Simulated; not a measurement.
# From J_ij to an ordering temperature, by hand: MnO2

Task: from a short table of exchange couplings for MnO2, derive the molecular field and what follows from it.

Main program and level: unnamed code; PBEsol with U = 4 eV on Mn d; plane-wave spin-polarised DFT, collinear, default PAW files, exchange couplings from one run's states.

In doubt: couplings from runs with rigid moments are approximate, which bears on exchange couplings and what follows from them.

### Step 1. Set-up

Symmetry: R-3m, No. 166, trigonal system. Conventional cell: a = 2.856 Å, b = 2.856 Å, c = 27.638 Å, α = 90.00°, β = 90.00°, γ = 120.00°. Nearest to Mn lie 6 O at 1.90 Å. Nearest to O lie 3 Mn at 1.90 Å. Nearest to O lie 3 Mn at 1.90 Å. Farther neighbours and most contacts between anions are not listed.

### Step 2. Given

Input file input.yaml:

```yaml
crystal:
  lattice:
    - [1.4277943513, 0.8243374531, 9.2127033382]
    - [-1.4277943513, 0.8243374531, 9.2127033382]
    - [0.0, -1.6486749062, 9.2127033382]
  atoms:
    - { symbol: Mn, position: [0.5, 0.5, 0.5], spin: 2.8 }
    - { symbol: Mn, position: [0.0, 0.0, 0.0], spin: 2.8 }
    - { symbol: O, position: [0.3677234, 0.3677234, 0.3677234] }
    - { symbol: O, position: [0.79895056, 0.79895056, 0.79895056] }
    - { symbol: O, position: [0.20104944, 0.20104944, 0.20104944] }
    - { symbol: O, position: [0.6322766, 0.6322766, 0.6322766] }
magnetization:
  spin_polarized: true
kpoints:
  mp_grid: { grid: [12, 12, 12] }
  band_path:
    path:
      - [0.0, 0.0, 0.0]
      - [0.5, 0.5, 0.5]
      - [0.8279957504, 0.1720042496, 0.5]
      - [0.5, -0.1720042495, 0.1720042496]
      - [0.5, 0.0, 0.0]
      - [0.0, 0.0, 0.0]
      - [0.3360021248, -0.3360021248, 0.0]
    npoints: 11
hamiltonian:
  xc: pbesol
  hubbard:
    sites: [{ species: Mn, l: d, u_eff: 4.0, starting_ns: occupation_matrices }]
    projectors: ortho-atomic
scf:
  occupations: { method: fermi_dirac, width: 0.05 }
  lower_state_search: "off"
output:
  write_bands: true
  eigenstates:
    nscf_kmesh: { grid: [14, 14, 14] }
    top_band: c54
    exchange_couplings: { magnetic: [{ species: Mn }] }
checkpoint:
  read: ground.run
```

Command:

```bash
$ dft run input.yaml --threads 4 --pin off --max-ram 8192MiB --backend cpu --events-out ev --progress --plain --runs-dir out
```

Numbers of over 12 decimals in the logs are rounded to 6 here.

What it wrote:

```text
[...]
k-point 0 ↑: bands = [... 23 lower, 6.5407, 6.5887, 6.5887, 6.6404, 6.6404, 6.9265, 7.0025, 10.5079, ... 5 higher]
  k-point 1 ↑: bands = [... 23 lower, 6.1834, 6.2043, 6.6233, 6.6724, 6.7370, 7.0287, 7.1896, 10.2690, ... 5 higher]
  k-point 2 ↑: bands = [... 23 lower, 5.7282, 6.2688, 6.6378, 6.6806, 6.6853, 7.1815, 7.2203, 9.6531, ... 5 higher]
  k-point 188 ↓: bands = [... 23 lower, 6.4506, 10.1039, 10.1039, 10.1247, 10.1247, 11.4900, 11.5134, 12.5034, ... 5 higher]
Occupation matrices written to <dir>
[key lines of the parts left out:]
SCF converged after 14 iterations
Magnetization: 6.0000 μB (30.0000 up, 24.0000 down)
Free energy (F): -9975.376676 eV
Fermi energy:    8.206595 eV
```

Wall time 3.8 min (4 threads of Arm Neoverse V2, shared host); peak memory 2.5 GiB.

No rotation is typed; constrained moments failed or did not fit here, and the run fell back to rigid ones.

This run about the ferromagnetic state, at rigid moments, gave the couplings below. The convention is E = −Σ J_ij e_i·e_j over ordered pairs of unit vectors, so every pair counts twice and J > 0 favours parallel moments. The Mn atoms that carry the moments see the same couplings, so one of them stands for all; s is +1 for neighbours whose moment is parallel in this state and −1 for opposed ones.

```
distance (Å)  neighbours z   s  J (meV)
        2.86             6  +1     8.71
        4.89             6  +1   0.0503
        4.95             6  +1    0.164
        5.66             6  +1   0.0219
        5.71             6  +1   -0.786
```

Shells beyond 5.71 Å are left out: from this cut on the running sum stays, over the next shells, within 2.5 % of the sum out to 11.4 Å, so closeness to the program's value is partly built in; the exercise shows the formula.

### Step 3. Mean-field temperature

Replace the neighbours of one spin by their thermal mean, ⟨e_j⟩ = s_j m ẑ. Since each pair enters the energy twice, the spin feels E = −h e_z with h = 2 J₀ m and J₀ = Σ z s J. A classical unit vector in this field has m = L(h/k_BT), and the Langevin function starts as L(x) ≈ x/3. A solution with m ≠ 0 first appears where 2 J₀/(3 k_BT) = 1.

| distance (Å) | z × s × J | term (meV) | running J₀ (meV) | 2 J₀/3k_B (K) |
| --- | --- | --- | --- | --- |
| 2.86 | 6 × (+1) × (8.71) | 52.3 | 52.3 | 404 |
| 4.89 | 6 × (+1) × (0.0503) | 0.302 | 52.6 | 407 |
| 4.95 | 6 × (+1) × (0.164) | 0.984 | 53.5 | 414 |
| 5.66 | 6 × (+1) × (0.0219) | 0.131 | 53.7 | 415 |
| 5.71 | 6 × (+1) × (-0.786) | -4.72 | 49.0 | 379 |

With k_B = 0.08617 meV/K: T = 2 × 48.96 / (3 × 0.08617) = 379 K. The program, summing all shells, gives 380 K.

### Step 4. Energies of other orders

The energy of a collinear order is −Σ z s J a spin, with the signs s of that order. Summed by program over every pair out to 11.4 Å, against the free energies of self-consistent runs at a smearing of 0.05 eV (meV a magnetic atom, above «ferro ++»; q in fractions of the reciprocal vectors of the smallest cell):

| typed order | from the couplings | self-consistent | largest moment (μB) |
| --- | --- | --- | --- |
| antiferro q=(1/2,1/2,1/2) +−+− | 0.544 | 0.653 | 2.77 |
| antiferro +− | 1.09 | 1.34 | 2.77 |
| antiferro q=(0,1/2,1/2) +−+− | 71.6 | 60.5 | 2.68 |

### Step 5. What came out

| Quantity | Value |
| --- | --- |
| J₀ from the table | 49.0 meV |
| mean-field temperature by hand | 379 K |
| mean-field temperature of the program | 380 K |

The table gives J₀ = 49.0 meV and a mean-field temperature of 379 K, 0.41 % from the program's value. Summed by distance, the neighbours at 2.86 Å support the order most, with 52.3 meV. The negative terms, 1 of 5, work against the order and lower J₀ by 4.72 meV together. The couplings miss the energies of the other orders by up to 19 %; leaving out the last 1 Å of pairs moves the sums by under 0.01 meV. Fluctuations lower the estimate: 157 K by Tyablikov, against 380 K in mean field.

To bear in mind: In sibling runs with other settings (the Hubbard U; 5 of 5 at rigid moments) the mean-field temperature, where this order stays the lowest by its couplings, runs from 288 to 513 K; it is not, or not firmly, in 2 (U = 0 and U = 1.6 eV on Mn d). This exercise is set only for crystals whose listed pairs give the program's mean-field value within 4 %, so that agreement is no test of the method. Temperatures are for classical spins of fixed length. Couplings at rigid moments can miss size and sign. The cell is a computed entry of a database, at its computed volume; whether it is the phase that this substance takes at low temperature was not checked, so the results belong to this structure alone. Left out of this account: 2 Monte Carlo runs that failed a check (kept pairs that miss the full mean field or do not join the spins in all directions, a cold end out of equilibrium, or a doubtful anisotropy). The program's own search for lower states was off in the run that this rests on.

[Logs and program files are shortened in this print: banners, set-up blocks, solver, clock and traceback lines can be left out without a mark of their own.]

[Logs are printed without paths, hosts, clocks, repeated set-up lines and the standing remarks that a program may print on its own settings, such as how far it seeks lower states.]

[Hosts, paths, dates, database ids (printed as entryN), source tags and the programs' standing remarks are cut or masked in the printed files.]

[Where a cell is said to come from a database of computed structures, the database is the Materials Project.]
